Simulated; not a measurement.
# FeBr3: which magnetic order is lowest, part 2 of 3

Does FeBr3 prefer parallel or opposed moments?

Plane-wave spin-polarised DFT; first run at PBEsol with U = 4.5 eV on Fe d; each input names its own settings.

So far. Step 2 (Order 1, typed as ferro ++): The run ends ferromagnetic, with moments up to 3.90 μB.

## 3. Order 2, typed as antiferro +−

Level of this step: PBEsol with U = 4.5 eV on Fe d; plane-wave spin-polarised DFT, collinear, default PAW files, self-consistent single point.

Now an order with opposed moments, at the same cutoff and smearing.

To compare like with like, the orbital state of the lowest run so far is carried over.

The input, input.yaml:

```yaml
crystal:
  lattice:
    - [3.2408178615, 1.8710870647, 6.3174083136]
    - [-3.2408178615, 1.8710870647, 6.3174083136]
    - [0.0, -3.7421741295, 6.3174083136]
  atoms:
    - { symbol: Fe, position: [0.33369938, 0.33369938, 0.33369938], spin: 4.0 }
    - { symbol: Fe, position: [0.66630062, 0.66630062, 0.66630062], spin: -4.0 }
    - { symbol: Br, position: [0.72021008, 0.43463249, 0.0765085] }
    - { symbol: Br, position: [0.0765085, 0.72021008, 0.43463249] }
    - { symbol: Br, position: [0.43463249, 0.0765085, 0.72021008] }
    - { symbol: Br, position: [0.27978992, 0.56536751, 0.9234915] }
    - { symbol: Br, position: [0.9234915, 0.27978992, 0.56536751] }
    - { symbol: Br, position: [0.56536751, 0.9234915, 0.27978992] }
magnetization:
  spin_polarized: true
kpoints:
  mp_grid: { grid: [4, 4, 4] }
hamiltonian:
  xc: pbesol
  hubbard:
    occupation_matrices:
      a0_more:
        matrix:
          - [0.998, 0.0, 0.0, 0.0, 0.0]
          - [0.0, 0.9978, 0.0, -0.0002, 0.0]
          - [0.0, 0.0, 0.9978, 0.0, 0.0002]
          - [0.0, -0.0002, 0.0, 0.9979, 0.0]
          - [0.0, 0.0, 0.0002, 0.0, 0.9979]
      a0_less:
        matrix:
          - [0.0593, 0.0, 0.0, 0.0, 0.0]
          - [0.0, 0.3357, 0.0, 0.1844, 0.0007]
          - [0.0, 0.0, 0.3357, 0.0007, -0.1844]
          - [0.0, 0.1844, 0.0007, 0.1932, 0.0]
          - [0.0, 0.0007, -0.1844, 0.0, 0.1932]
      a1_more:
        matrix:
          - [0.998, 0.0, 0.0, 0.0, 0.0]
          - [0.0, 0.9978, 0.0, -0.0002, 0.0]
          - [0.0, 0.0, 0.9978, 0.0, 0.0002]
          - [0.0, -0.0002, 0.0, 0.9979, 0.0]
          - [0.0, 0.0, 0.0002, 0.0, 0.9979]
      a1_less:
        matrix:
          - [0.0593, 0.0, 0.0, 0.0, 0.0]
          - [0.0, 0.3357, 0.0, 0.1844, 0.0007]
          - [0.0, 0.0, 0.3357, 0.0007, -0.1844]
          - [0.0, 0.1844, 0.0007, 0.1932, 0.0]
          - [0.0, 0.0007, -0.1844, 0.0, 0.1932]
    sites:
      - { site: 0, l: d, u_eff: 4.5, starting_ns: [{ spin: up, occupation_matrix: a0_more }, { spin: down, occupation_matrix: a0_less }] }
      - { site: 1, l: d, u_eff: 4.5, starting_ns: [{ spin: up, occupation_matrix: a1_less }, { spin: down, occupation_matrix: a1_more }] }
    projectors: ortho-atomic
scf:
  occupations: { method: fermi_dirac, width: 0.1 }
  lower_state_search: "off"
checkpoint:
  write: ground.run
  compress: false
  write_wavefunctions: false
  write_every: 100000
```

Launch:

```bash
dft run input.yaml --threads 4 --pin off --max-ram 8192MiB --backend cpu --events-out ev --progress --plain --runs-dir out
```

Numbers of over 12 decimals in the logs are rounded to 6 here.

Log:

```text
[...]
Crystal: 8 atoms, lattice volume = 229.847 Å³
Basis set: ecut = 420 eV, 4527 PW (Γ)
Bands: 50, of which v1, the nominal top of the filled ones, is band 37 counted from 1 (36 counted from 0)
Symmetry: 3 space group operations
[...]
k-points: 14 of 64 (time reversal used)
[...]
Starting moments: Σ|m| = 8 μB on 2 of 8 sites
Starting magnetic order: antiferromagnet; an inversion exchanges its spin sublattices: spin-degenerate at every k-point
[...]
SCF iter   1: F=—  HF=-25316.955084 eV  |F-HF|=—  |Δ(HF+E_count)|=         —  Δρ=4.74e-2 (↑4.74e-2 ↓4.74e-2)  dr2=2.42e1  dr2_m=1.22e0  M=0.000 μB ∫|m|=7.067 μB  β_m=0.30  ethr=3.10e-3  ⟨swp⟩=9.6  Hψ=6758  notcnv=0  defer=46
[...]
SCF iter  18: F=-25316.004498 eV  HF=-25316.004498 eV  |F-HF|=5.89e-9  |Δ(HF+E_count)|=   1.57e-8  Δρ=1.22e-6 (↑1.22e-6 ↓1.17e-6)  dr2=9.32e-9  dr2_m=6.70e-10  M=0.000 μB ∫|m|=8.914 μB  ethr=1.35e-10  ⟨swp⟩=1.1  Hψ=3972  notcnv=0
SCF 1 converged in 18 iterations: F = -25316.004498 eV  dr2 = 9.32e-9
[...]
SCF converged after 18 iterations
Magnetization: 0.0000 μB (37.0000 up, 37.0000 down)
Absolute magnetization: 8.8895 μB (∫|ρ↑−ρ↓|, with the PAW one-centre terms)
[...]
Per-site moments (μB) at R_I (Å): [(3.897115, 1.050555), (-3.897114, 1.050555), (0.000607733, 1.050555), (0.000607733, 1.050555), (0.000607733, 1.050555), (-0.000607926, 1.050555), (-0.000607926, 1.050555), (-0.000607926, 1.050555)]
Free energy (F): -25316.004498 eV
[...]
Internal energy: -25316.002379 eV  (E = F + TS)
E sigma→0 (E₀):  -25316.003439 eV
Entropy (-TS):   -0.002119 eV (-0.265 meV/atom)
Fermi energy:    3.676921 eV
[...]
--- Specified on-site occupations, and those of the state reported ---
  electrons in the specified blocks: 12.2130 specified, 12.2149 found
  site 0 (l=d) ↓: largest change of an orbital's occupation 0.0057; electrons 1.1171 specified, 1.1170 found; spectral distance 0.0084
  site 1 (l=d) ↑: largest change of an orbital's occupation 0.0057; electrons 1.1171 specified, 1.1170 found; spectral distance 0.0084
[...]
Occupation matrices written to <dir>
```

Wall time 11 s (4 threads of Arm Neoverse V2, shared host); peak memory 0.76 GiB; 42 s of CPU time.

Site moment by atom:

| atom | site moment (μB) |
| --- | --- |
| Fe1 | 3.90 |
| Fe2 | -3.90 |
| Br3 | 0.00 |
| Br4 | 0.00 |
| Br5 | 0.00 |
| Br6 | 0.00 |
| Br7 | 0.00 |
| Br8 | 0.00 |

The run ends antiferromagnetic, with moments up to 3.90 μB.

## 4. Run 3 (antiferro q=(0,1/2,1/2) +−−+)

Wavevectors q are in fractions of the reciprocal vectors of the first cell as typed.

The shells start from the occupation matrices of the lowest run so far, in the hope that the orders share one orbital state.

The cell is doubled to 16 atoms to hold this order.

The input, input.yaml:

```yaml
crystal:
  lattice:
    - [3.2408178615, 1.8710870647, 6.3174083136]
    - [-6.481635723, 3.7421741294, 12.6348166272]
    - [-3.2408178615, -1.8710870648, 12.6348166272]
  atoms:
    - { symbol: Fe, position: [0.33369938, 0.0, 0.33369938], spin: 4.0 }
    - { symbol: Fe, position: [0.33369938, 0.5, 0.33369938], spin: -4.0 }
    - { symbol: Fe, position: [0.66630062, 0.0, 0.66630062], spin: -4.0 }
    - { symbol: Fe, position: [0.66630062, 0.5, 0.66630062], spin: 4.0 }
    - { symbol: Br, position: [0.72021008, 0.179061995, 0.0765085] }
    - { symbol: Br, position: [0.72021008, 0.679061995, 0.0765085] }
    - { symbol: Br, position: [0.0765085, 0.142788795, 0.43463249] }
    - { symbol: Br, position: [0.0765085, 0.642788795, 0.43463249] }
    - { symbol: Br, position: [0.43463249, 0.67814921, 0.72021008] }
    - { symbol: Br, position: [0.43463249, 0.17814921, 0.72021008] }
    - { symbol: Br, position: [0.27978992, 0.820938005, 0.9234915] }
    - { symbol: Br, position: [0.27978992, 0.320938005, 0.9234915] }
    - { symbol: Br, position: [0.9234915, 0.857211205, 0.56536751] }
    - { symbol: Br, position: [0.9234915, 0.357211205, 0.56536751] }
    - { symbol: Br, position: [0.56536751, 0.32185079, 0.27978992] }
    - { symbol: Br, position: [0.56536751, 0.82185079, 0.27978992] }
magnetization:
  spin_polarized: true
kpoints:
  mp_grid: { grid: [4, 2, 4] }
hamiltonian:
  xc: pbesol
  hubbard:
    occupation_matrices:
      a0_more:
        matrix:
          - [0.998, 0.0, 0.0, 0.0, 0.0]
          - [0.0, 0.9978, 0.0, -0.0002, 0.0]
          - [0.0, 0.0, 0.9978, 0.0, 0.0002]
          - [0.0, -0.0002, 0.0, 0.9979, 0.0]
          - [0.0, 0.0, 0.0002, 0.0, 0.9979]
      a0_less:
        matrix:
          - [0.0593, 0.0, 0.0, 0.0, 0.0]
          - [0.0, 0.3357, 0.0, 0.1844, 0.0007]
          - [0.0, 0.0, 0.3357, 0.0007, -0.1844]
          - [0.0, 0.1844, 0.0007, 0.1932, 0.0]
          - [0.0, 0.0007, -0.1844, 0.0, 0.1932]
      a1_more:
        matrix:
          - [0.998, 0.0, 0.0, 0.0, 0.0]
          - [0.0, 0.9978, 0.0, -0.0002, 0.0]
          - [0.0, 0.0, 0.9978, 0.0, 0.0002]
          - [0.0, -0.0002, 0.0, 0.9979, 0.0]
          - [0.0, 0.0, 0.0002, 0.0, 0.9979]
      a1_less:
        matrix:
          - [0.0593, 0.0, 0.0, 0.0, 0.0]
          - [0.0, 0.3357, 0.0, 0.1844, 0.0007]
          - [0.0, 0.0, 0.3357, 0.0007, -0.1844]
          - [0.0, 0.1844, 0.0007, 0.1932, 0.0]
          - [0.0, 0.0007, -0.1844, 0.0, 0.1932]
    sites:
      - { site: 0, l: d, u_eff: 4.5, starting_ns: [{ spin: up, occupation_matrix: a0_more }, { spin: down, occupation_matrix: a0_less }] }
      - { site: 1, l: d, u_eff: 4.5, starting_ns: [{ spin: up, occupation_matrix: a0_less }, { spin: down, occupation_matrix: a0_more }] }
      - { site: 2, l: d, u_eff: 4.5, starting_ns: [{ spin: up, occupation_matrix: a1_less }, { spin: down, occupation_matrix: a1_more }] }
      - { site: 3, l: d, u_eff: 4.5, starting_ns: [{ spin: up, occupation_matrix: a1_more }, { spin: down, occupation_matrix: a1_less }] }
    projectors: ortho-atomic
scf:
  occupations: { method: fermi_dirac, width: 0.1 }
  lower_state_search: "off"
checkpoint:
  write: ground.run
  compress: false
  write_wavefunctions: false
  write_every: 100000
```

Log:

```text
[...]
Crystal: 16 atoms, lattice volume = 459.694 Å³
Basis set: ecut = 420 eV, 9035 PW (Γ)
Bands: 99, of which v1, the nominal top of the filled ones, is band 74 counted from 1 (73 counted from 0)
Symmetry: 2 space group operations
[...]
k-points: 20 of 32
[...]
Starting moments: Σ|m| = 16 μB on 4 of 16 sites
[...]
Free energy (F): -50632.032562 eV
[...]
Internal energy: -50632.028183 eV  (E = F + TS)
E sigma→0 (E₀):  -50632.030373 eV
Entropy (-TS):   -0.004379 eV (-0.274 meV/atom)
Fermi energy:    3.669342 eV
[...]
--- Specified on-site occupations, and those of the state reported ---
  electrons in the specified blocks: 24.4260 specified, 24.4420 found
[...]
Occupation matrices written to <dir>
[key lines of the parts left out:]
SCF converged after 18 iterations
Magnetization: 0.0000 μB (74.0000 up, 74.0000 down)
```

Wall time 30 s (4 threads); peak memory 2.4 GiB.

Site moment by atom:

| atom | site moment (μB) |
| --- | --- |
| Fe1 | 3.90 |
| Fe2 | -3.90 |
| Fe3 | -3.90 |
| Fe4 | 3.90 |
| Br5 | 0.21 |
| Br6 | -0.21 |
| Br7 | 0.00 |
| Br8 | 0.00 |
| Br9 | 0.21 |
| Br10 | -0.21 |
| Br11 | -0.21 |
| Br12 | 0.21 |
| Br13 | 0.00 |
| Br14 | 0.00 |
| Br15 | -0.21 |
| Br16 | 0.21 |

The run ends antiferromagnetic, with moments up to 3.90 μB, 1.45 meV an atom below the first run in free energy.

## 5. Order 4, typed as antiferro q=(1/2,1/2,1/2) +−−+

The density is converged from the given moments; the state reached depends on that start.

The shells start from the occupation matrices of the lowest run so far, in the hope that the orders share one orbital state.

The cell is doubled to 16 atoms to hold this order.

This run holds the same structure in another cell (a 7.343 → 14.685 Å, b 14.685 → 13.177 Å, α 26.2 → 28.5°, β 47.1 → 26.2°, γ 52.4 → 26.2°).

The input, input.yaml:

```yaml
crystal:
  lattice:
    - [6.481635723, 3.7421741294, 12.6348166272]
    - [0.0, 3.7421741294, 12.6348166272]
    - [3.2408178615, -1.8710870648, 12.6348166272]
  atoms:
    - { symbol: Fe, position: [0.83315031, 0.33369938, 0.33369938], spin: 4.0 }
    - { symbol: Fe, position: [0.33315031, 0.33369938, 0.33369938], spin: -4.0 }
    - { symbol: Fe, position: [0.66684969, 0.66630062, 0.66630062], spin: -4.0 }
    - { symbol: Fe, position: [0.16684969, 0.66630062, 0.66630062], spin: 4.0 }
    - { symbol: Br, position: [0.104534545, 0.43463249, 0.0765085] }
    - { symbol: Br, position: [0.604534545, 0.43463249, 0.0765085] }
    - { symbol: Br, position: [0.460832965, 0.72021008, 0.43463249] }
    - { symbol: Br, position: [0.960832965, 0.72021008, 0.43463249] }
    - { symbol: Br, position: [0.818956955, 0.0765085, 0.72021008] }
    - { symbol: Br, position: [0.318956955, 0.0765085, 0.72021008] }
    - { symbol: Br, position: [0.395465455, 0.56536751, 0.9234915] }
    - { symbol: Br, position: [0.895465455, 0.56536751, 0.9234915] }
    - { symbol: Br, position: [0.039167035, 0.27978992, 0.56536751] }
    - { symbol: Br, position: [0.539167035, 0.27978992, 0.56536751] }
    - { symbol: Br, position: [0.681043045, 0.9234915, 0.27978992] }
    - { symbol: Br, position: [0.181043045, 0.9234915, 0.27978992] }
magnetization:
  spin_polarized: true
kpoints:
  mp_grid: { grid: [2, 4, 4] }
hamiltonian:
  xc: pbesol
  hubbard:
    occupation_matrices:
      a0_more:
        matrix:
          - [0.998, 0.0, 0.0, 0.0, 0.0]
          - [0.0, 0.9976, 0.0001, -0.0003, 0.0]
          - [0.0, 0.0001, 0.9975, 0.0, 0.0003]
          - [0.0, -0.0003, 0.0, 0.9978, 0.0]
          - [0.0, 0.0, 0.0003, 0.0, 0.9978]
      a0_less:
        matrix:
          - [0.0607, 0.0003, 0.0002, -0.0007, -0.0011]
          - [0.0003, 0.3332, -0.0011, 0.1819, 0.0014]
          - [0.0002, -0.0011, 0.334, -0.0004, -0.1829]
          - [-0.0007, 0.1819, -0.0004, 0.1947, 0.0012]
          - [-0.0011, 0.0014, -0.1829, 0.0012, 0.1966]
      a1_more:
        matrix:
          - [0.998, 0.0, 0.0, 0.0, 0.0]
          - [0.0, 0.9976, 0.0001, -0.0003, 0.0]
          - [0.0, 0.0001, 0.9975, 0.0, 0.0003]
          - [0.0, -0.0003, 0.0, 0.9978, 0.0]
          - [0.0, 0.0, 0.0003, 0.0, 0.9978]
      a1_less:
        matrix:
          - [0.0607, 0.0003, 0.0002, -0.0007, -0.0011]
          - [0.0003, 0.3332, -0.0011, 0.1819, 0.0014]
          - [0.0002, -0.0011, 0.334, -0.0004, -0.1829]
          - [-0.0007, 0.1819, -0.0004, 0.1947, 0.0012]
          - [-0.0011, 0.0014, -0.1829, 0.0012, 0.1966]
    sites:
      - { site: 0, l: d, u_eff: 4.5, starting_ns: [{ spin: up, occupation_matrix: a0_more }, { spin: down, occupation_matrix: a0_less }] }
      - { site: 1, l: d, u_eff: 4.5, starting_ns: [{ spin: up, occupation_matrix: a0_less }, { spin: down, occupation_matrix: a0_more }] }
      - { site: 2, l: d, u_eff: 4.5, starting_ns: [{ spin: up, occupation_matrix: a1_less }, { spin: down, occupation_matrix: a1_more }] }
      - { site: 3, l: d, u_eff: 4.5, starting_ns: [{ spin: up, occupation_matrix: a1_more }, { spin: down, occupation_matrix: a1_less }] }
    projectors: ortho-atomic
scf:
  occupations: { method: fermi_dirac, width: 0.1 }
  lower_state_search: "off"
checkpoint:
  write: ground.run
  compress: false
  write_wavefunctions: false
  write_every: 100000
```

Log:

```text
[...]
Free energy (F): -50632.032515 eV
[...]
Internal energy: -50632.028153 eV  (E = F + TS)
E sigma→0 (E₀):  -50632.030334 eV
Entropy (-TS):   -0.004362 eV (-0.273 meV/atom)
Fermi energy:    3.665608 eV
[...]
--- Specified on-site occupations, and those of the state reported ---
  electrons in the specified blocks: 24.4316 specified, 24.4451 found
[...]
Occupation matrices written to <dir>
[key lines of the parts left out:]
SCF converged after 14 iterations
Magnetization: 0.0000 μB (74.0000 up, 74.0000 down)
```

It took 23 s on 4 threads; peak memory 2.6 GiB; 89 s of CPU time.

The run ends antiferromagnetic, with moments up to 3.90 μB, 1.44 meV an atom below the first run in free energy.

## 6. Run 5 (antiferro q=(0,1/2,1/2) +−+−)

A self-consistent run from these starting moments shows which magnetic state they lead to.

To compare like with like, the orbital state of the lowest run so far is carried over.

This order needs a doubled cell of 16 atoms.

The input, input.yaml:

```yaml
crystal:
  lattice:
    - [3.2408178615, 1.8710870647, 6.3174083136]
    - [-6.481635723, 3.7421741294, 12.6348166272]
    - [-3.2408178615, -1.8710870648, 12.6348166272]
  atoms:
    - { symbol: Fe, position: [0.33369938, 0.0, 0.33369938], spin: 4.0 }
    - { symbol: Fe, position: [0.33369938, 0.5, 0.33369938], spin: -4.0 }
    - { symbol: Fe, position: [0.66630062, 0.0, 0.66630062], spin: 4.0 }
    - { symbol: Fe, position: [0.66630062, 0.5, 0.66630062], spin: -4.0 }
    - { symbol: Br, position: [0.72021008, 0.179061995, 0.0765085] }
    - { symbol: Br, position: [0.72021008, 0.679061995, 0.0765085] }
    - { symbol: Br, position: [0.0765085, 0.142788795, 0.43463249] }
    - { symbol: Br, position: [0.0765085, 0.642788795, 0.43463249] }
    - { symbol: Br, position: [0.43463249, 0.67814921, 0.72021008] }
    - { symbol: Br, position: [0.43463249, 0.17814921, 0.72021008] }
    - { symbol: Br, position: [0.27978992, 0.820938005, 0.9234915] }
    - { symbol: Br, position: [0.27978992, 0.320938005, 0.9234915] }
    - { symbol: Br, position: [0.9234915, 0.857211205, 0.56536751] }
    - { symbol: Br, position: [0.9234915, 0.357211205, 0.56536751] }
    - { symbol: Br, position: [0.56536751, 0.32185079, 0.27978992] }
    - { symbol: Br, position: [0.56536751, 0.82185079, 0.27978992] }
magnetization:
  spin_polarized: true
kpoints:
  mp_grid: { grid: [4, 2, 4] }
hamiltonian:
  xc: pbesol
  hubbard:
    occupation_matrices:
      a0_more:
        matrix:
          - [0.998, 0.0, 0.0, 0.0, 0.0]
          - [0.0, 0.9976, 0.0001, -0.0003, 0.0]
          - [0.0, 0.0001, 0.9975, 0.0, 0.0003]
          - [0.0, -0.0003, 0.0, 0.9978, 0.0]
          - [0.0, 0.0, 0.0003, 0.0, 0.9978]
      a0_less:
        matrix:
          - [0.0607, 0.0003, 0.0002, -0.0007, -0.0011]
          - [0.0003, 0.3332, -0.0011, 0.1819, 0.0014]
          - [0.0002, -0.0011, 0.334, -0.0004, -0.1829]
          - [-0.0007, 0.1819, -0.0004, 0.1947, 0.0012]
          - [-0.0011, 0.0014, -0.1829, 0.0012, 0.1966]
      a1_more:
        matrix:
          - [0.998, 0.0, 0.0, 0.0, 0.0]
          - [0.0, 0.9976, 0.0001, -0.0003, 0.0]
          - [0.0, 0.0001, 0.9975, 0.0, 0.0003]
          - [0.0, -0.0003, 0.0, 0.9978, 0.0]
          - [0.0, 0.0, 0.0003, 0.0, 0.9978]
      a1_less:
        matrix:
          - [0.0607, 0.0003, 0.0002, -0.0007, -0.0011]
          - [0.0003, 0.3332, -0.0011, 0.1819, 0.0014]
          - [0.0002, -0.0011, 0.334, -0.0004, -0.1829]
          - [-0.0007, 0.1819, -0.0004, 0.1947, 0.0012]
          - [-0.0011, 0.0014, -0.1829, 0.0012, 0.1966]
    sites:
      - { site: 0, l: d, u_eff: 4.5, starting_ns: [{ spin: up, occupation_matrix: a0_more }, { spin: down, occupation_matrix: a0_less }] }
      - { site: 1, l: d, u_eff: 4.5, starting_ns: [{ spin: up, occupation_matrix: a0_less }, { spin: down, occupation_matrix: a0_more }] }
      - { site: 2, l: d, u_eff: 4.5, starting_ns: [{ spin: up, occupation_matrix: a1_more }, { spin: down, occupation_matrix: a1_less }] }
      - { site: 3, l: d, u_eff: 4.5, starting_ns: [{ spin: up, occupation_matrix: a1_less }, { spin: down, occupation_matrix: a1_more }] }
    projectors: ortho-atomic
scf:
  occupations: { method: fermi_dirac, width: 0.1 }
  lower_state_search: "off"
checkpoint:
  write: ground.run
  compress: false
  write_wavefunctions: false
  write_every: 100000
```

Log:

```text
[...]
Crystal: 16 atoms, lattice volume = 459.694 Å³
Basis set: ecut = 420 eV, 9035 PW (Γ)
Bands: 99, of which v1, the nominal top of the filled ones, is band 74 counted from 1 (73 counted from 0)
Symmetry: 2 space group operations
[...]
k-points: 20 of 32
[...]
Starting moments: Σ|m| = 16 μB on 4 of 16 sites
[...]
Free energy (F): -50632.025492 eV
[...]
Internal energy: -50632.021265 eV  (E = F + TS)
E sigma→0 (E₀):  -50632.023378 eV
Entropy (-TS):   -0.004227 eV (-0.264 meV/atom)
Fermi energy:    3.673189 eV
[...]
--- Specified on-site occupations, and those of the state reported ---
  electrons in the specified blocks: 24.4316 specified, 24.4378 found
[...]
Occupation matrices written to <dir>
[key lines of the parts left out:]
SCF converged after 18 iterations
Magnetization: 0.0000 μB (74.0000 up, 74.0000 down)
```

Wall time 28 s (4 threads); peak memory 2.4 GiB.

The run ends antiferromagnetic, with moments up to 3.90 μB, 1.00 meV an atom below the first run in free energy.

(Part 2 of 3 ends here.)

[Logs and program files are shortened in this print: banners, set-up blocks, solver, clock and traceback lines can be left out without a mark of their own.]

[Logs are printed without paths, hosts, clocks, repeated set-up lines and the standing remarks that a program may print on its own settings, such as how far it seeks lower states.]

[Hosts, paths, dates, database ids (printed as entryN), source tags and the programs' standing remarks are cut or masked in the printed files.]

[Where a cell is said to come from a database of computed structures, the database is the Materials Project.]
